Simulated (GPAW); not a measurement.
# Near-edge structure at the I K edge of I (Fmmm), part 3 of 3

What does one-electron theory with a core hole give for the I K edge of I (Fmmm)?

GPAW 26.7.0; X-ray absorption from dipole matrix elements to empty bands, plane-wave PAW LDA.

So far. Step 6 (Spectrum with FCH, I atom 1): Against the first run the r.m.s. difference is 2 %. The highest intensity below 24 eV goes from 20.2 eV (1.37) to 20.6 eV (1.38). Step 7 (Spectrum with HCH, I atom 1): Against the first run the r.m.s. difference is 8 %. The highest intensity below 24 eV goes from 20.2 eV (1.37) to 21.0 eV (1.30).

This is not the structure that I takes at ambient pressure and room temperature (space group No. 64); it is a model or a phase of other conditions.

### 8. Spectrum with XCH, I atom 1

Another set-up is tried: limit of SCF steps to 4.

The input, xas.py:

```python
import numpy as np
from ase import Atoms
from ase.parallel import parprint, paropen
from gpaw import GPAW, PW, FermiDirac, Mixer, MixerDif, setup_paths
from gpaw.test import gen
setup_paths.insert(0, '.')
gen('I', name='fch1s', xcname='LDA', corehole=(1, 0, 1), write_xml=True)
from gpaw.mpi import world
world.barrier()

atoms = Atoms('I7',
    cell=[[2.19224547, -4.73120089, 3.90984013],
     [-2.19224547, 4.73120089, 3.90984013],
     [-6.5767364, -2.36560044, 0]],
    scaled_positions=[[0, 0, 0],
     [0.71428571, 0.28571429, 0.14285714],
     [0.42857143, 0.57142857, 0.28571429],
     [0.85714286, 0.14285714, 0.57142857],
     [0.57142857, 0.42857143, 0.71428571],
     [0.14285714, 0.85714286, 0.42857143],
     [0.28571429, 0.71428571, 0.85714286]],
    pbc=True)
atoms.calc = calc = GPAW(legacy_gpaw=True, mode=PW(430), xc='LDA', setups={0: 'fch1s'},
    kpts={'size': (4, 4, 4), 'gamma': True}, occupations=FermiDirac(0.1),
    charge=-1, mixer=Mixer(0.1, 5, 50), maxiter=4,
    convergence={'density': 0.0001}, txt='scf.txt')
energy = atoms.get_potential_energy() + calc.get_reference_energy()
ef = calc.get_fermi_level()
out = dict(energy=energy, fermi=ef, forces=atoms.get_forces().tolist())
parprint(f'all-electron energy {energy:.4f} eV, Fermi level {ef:.4f} eV')
ev = np.array([[calc.get_eigenvalues(k, s) for k in range(len(calc.get_ibz_k_points()))] for s in range(calc.get_number_of_spins())])
out['homo'], out['lumo'], out['counts'] = ev[ev < ef].max(), ev[ev > ef].min(), sorted(set((ev < ef).sum((0, 2)).tolist()))
out['filled'] = (ev[:, 0] < ef).sum(1).tolist()

from ase.units import Ha
from gpaw.xas import dipole_matrix_elements
nb = int(calc.get_number_of_electrons() / 2) + 171
top, nb = nb, nb + 8 + nb // 12
nscf = calc.fixed_density(kpts={'size': (3, 3, 3), 'gamma': True}, nbands=nb,
    convergence={'bands': top, 'eigenstates': 1e-5}, maxiter=60, txt='nscf.txt')
cell = atoms.cell.array
ops = [cell.T @ U.T @ np.linalg.inv(cell.T) for U in nscf.wfs.kd.symmetry.op_scc]
E = np.arange(-6, 34, 0.1)
fwhm = np.interp(E, [4, 25], [10.6, 10.6])
Y, X, zero, highest = 0, 0, 1e9, 1e9
for spin in range(nscf.get_number_of_spins()):
    wfs = nscf.wfs
    A = dipole_matrix_elements(wfs.setups[0])
    eps = np.zeros((wfs.kd.nibzkpts, nb))
    d = np.zeros((3, A.shape[1], wfs.kd.nibzkpts, nb), complex)
    for kpt in wfs.kpt_u:
        if kpt.s == spin and 0 in kpt.P_ani:
            eps[kpt.k] = kpt.eps_n * Ha
            d[:, :, kpt.k] = (kpt.weight * wfs.nspins / 2) ** 0.5 * np.inner(A, kpt.P_ani[0])
    world.sum(eps)
    world.sum(d)
    T = np.einsum('amkn,bmkn->abkn', d, d.conj()).real
    T = sum(np.einsum('ai,ijkn,bj->abkn', R, T, R) for R in ops) / len(ops)
    empty = eps > ef
    zero, highest = min(zero, eps[empty].min()), min(highest, eps[:, top - 1].min())
    lines = [(eps, T, empty)] if spin == 0 else lines + [(eps, T, empty)]
for eps, T, empty in lines:
    f = np.einsum('aakn->akn', T).reshape(3, -1)
    x = eps.ravel() - zero
    w = np.interp(x, E, fwhm) / 2.35482
    g = np.exp(-0.5 * ((E[:, None] - x) / w) ** 2) / (w * (2 * np.pi) ** 0.5)
    Y = Y + (f * empty.ravel()) @ g.T
    X = X + (f * ~empty.ravel()) @ g.T
out.update(E=E.round(2).tolist(), xas=Y.tolist(), xes=X.tolist(), zero=zero, valid=highest - zero, nk=len(eps), nb=nb)
for i in range(0, len(E), 10):
    parprint(f'{E[i]:7.2f}', *(f'{v:10.3e}' for v in Y[:, i]))
import json
with paropen('out.json', 'w') as f:
    json.dump(out, f)
```

Run with:

```bash
> OMP_NUM_THREADS=1 mpirun -n 4 gpaw python xas.py
```

Numbers of over 12 decimals in the logs are rounded to 6 here.

The program printed:

```text
Input parameters:
  charge: -1
  convergence: {density: 0.0001}
  kpts: {gamma: True,
         size: (4, 4, 4)}
  maxiter: 4
  mixer: {backend: pulay,
          beta: 0.1,
          method: separate,
          nmaxold: 5,
          weight: 50}
  mode: {ecut: 430.0,
         name: pw}
  occupations: {fixmagmom: False,
                name: fermi-dirac,
                width: 0.1}
  setups: {0: fch1s}

Initialize ...

[... PAW data sets ...]

Reference energy: -1320441.154661  # eV

Spin-paired calculation

[... convergence settings ...]
Symmetries present (total): 4
[...]
Effective grid spacing dv^(1/3) = 0.1993

iter:   1   -25.777969
iter:   2   -24.578962   -2.28  -1.04
iter:   3   -23.475317   -1.99  -1.15
iter:   4   -23.279883   -2.74  -1.41

Did not converge!

Here are some tips:

1) Make sure the geometry and spin-state is physically sound.
2) Use less aggressive density mixing.
3) Solve the eigenvalue problem more accurately at each scf-step.
4) Use a smoother distribution function for the occupation numbers.
5) Try adding more empty states.
6) Use enough k-points.
7) Don't let your structure optimization algorithm take too large steps.
8) Solve the Poisson equation more accurately.
9) Better initial guess for the wave functions.

See details here:
```

The job ended after 16 s (4 MPI ranks of Arm Neoverse V2, shared host; peak memory 0.21 GiB).

The step limit was set too low: the run stopped before it met its threshold, however near it may have come, and gives no result to build on.

### 9. With and without the hole

Both curves are counted from their own zero, so only the shift of weight within the empty states shows.

| E (eV) | no hole | XCH |
| --- | --- | --- |
| -2.0 | 0.56 | 0.31 |
| -1.0 | 0.65 | 0.37 |
| 0.0 | 0.73 | 0.43 |
| 1.0 | 0.79 | 0.49 |
| 2.0 | 0.83 | 0.54 |
| 3.0 | 0.85 | 0.60 |
| 4.0 | 0.87 | 0.66 |
| 5.0 | 0.88 | 0.73 |
| 6.0 | 0.89 | 0.80 |
| 7.0 | 0.91 | 0.86 |
| 8.0 | 0.93 | 0.93 |
| 9.0 | 0.96 | 1.00 |
| 10.0 | 0.98 | 1.06 |
| 11.0 | 1.02 | 1.12 |
| 12.0 | 1.05 | 1.17 |
| 13.0 | 1.08 | 1.21 |
| 14.0 | 1.10 | 1.25 |
| 15.0 | 1.13 | 1.28 |
| 16.0 | 1.16 | 1.31 |
| 17.0 | 1.18 | 1.34 |
| 18.0 | 1.20 | 1.36 |
| 19.0 | 1.21 | 1.37 |
| 20.0 | 1.22 | 1.37 |
| 21.0 | 1.23 | 1.37 |
| 22.0 | 1.22 | 1.36 |
| 23.0 | 1.21 | 1.35 |
| 24.0 | 1.20 | 1.33 |
| 25.0 | 1.18 | 1.31 |
| 26.0 | 1.16 | 1.29 |
| 27.0 | 1.14 | 1.27 |
| 28.0 | 1.12 | 1.25 |
| 29.0 | 1.11 | 1.24 |
| 30.0 | 1.09 | 1.23 |
| 31.0 | 1.07 | 1.22 |
| 32.0 | 1.05 | 1.21 |

With each curve scaled to its own mean, the area from −2 to 6 eV with the hole is 4.4 against 6.3, and the centre of weight from −1 to 20 eV moves by +1.0 eV (first and strongest maxima below 20 eV: no clear maximum without the hole, no clear maximum with it): the near-edge weight falls against the higher-lying part.

### 10. What came out

```
absorber and edge             : I K, atom 1 of the ground-state input (counted from 1)
surroundings                  : 4 I at 3.23 Å (square planar, site symmetry mmm)
highest intensity below 24 eV : 20.2 eV above the zero, height 1.37
```

The I K edge of atom 1, with 4 I at 3.23 Å (square planar, site symmetry mmm), has its highest intensity of the first 24 eV at 20.2 eV above the zero, 1.4 times the mean level of the first 20 eV (Gaussian full width 10.6 eV). With each curve scaled to its own mean, the area from −2 to 6 eV with the hole is 4.4 against 6.3, and the centre of weight from −1 to 20 eV moves by +1.0 eV (first and strongest maxima below 20 eV: no clear maximum without the hole, no clear maximum with it): the near-edge weight falls against the higher-lying part. Changing the core hole to FCH alters the shape by 2 % r.m.s., so the result is insensitive to this choice. Changing the core hole from full to half alters the shape by 8 % r.m.s., a modest effect on the whole. At the I K edge of atom 1 polarisation matters most near -1.0 eV, where the curves differ by 0.4 on this scale. The script folds with a Gaussian, whereas the core hole's own line is a Lorentzian, so the onset is too steep and the first peak too high. The primitive cell holds an odd number of electrons, so a spin-paired run has to come out metallic; that is right for a metal, but some such compounds are magnetic or distorted insulators. Lifetime broadening is put in by hand, and intensities beyond about 20 eV depend on it and on the partial waves. The structure is a computed Materials Project entry and may be a hypothetical form.

[Banner, clock and machine lines of the logs are left out without a mark of their own.]

[Logs are printed without paths, hosts, clocks, repeated set-up lines and the standing remarks that a program may print on its own settings, such as how far it seeks lower states.]

[Hosts, paths, dates, database ids (printed as entryN), source tags and the programs' standing remarks are cut or masked in the printed files.]

[Lists of maxima count a maximum above −3 eV only where it reaches 4 % of the highest in the window and stands out from its surroundings by 2 % of it (1.5 % where it reaches 55 %); shoulders and weaker maxima are passed over, and of the rest the first, up to two pre-edge ones and the few strongest are named.]
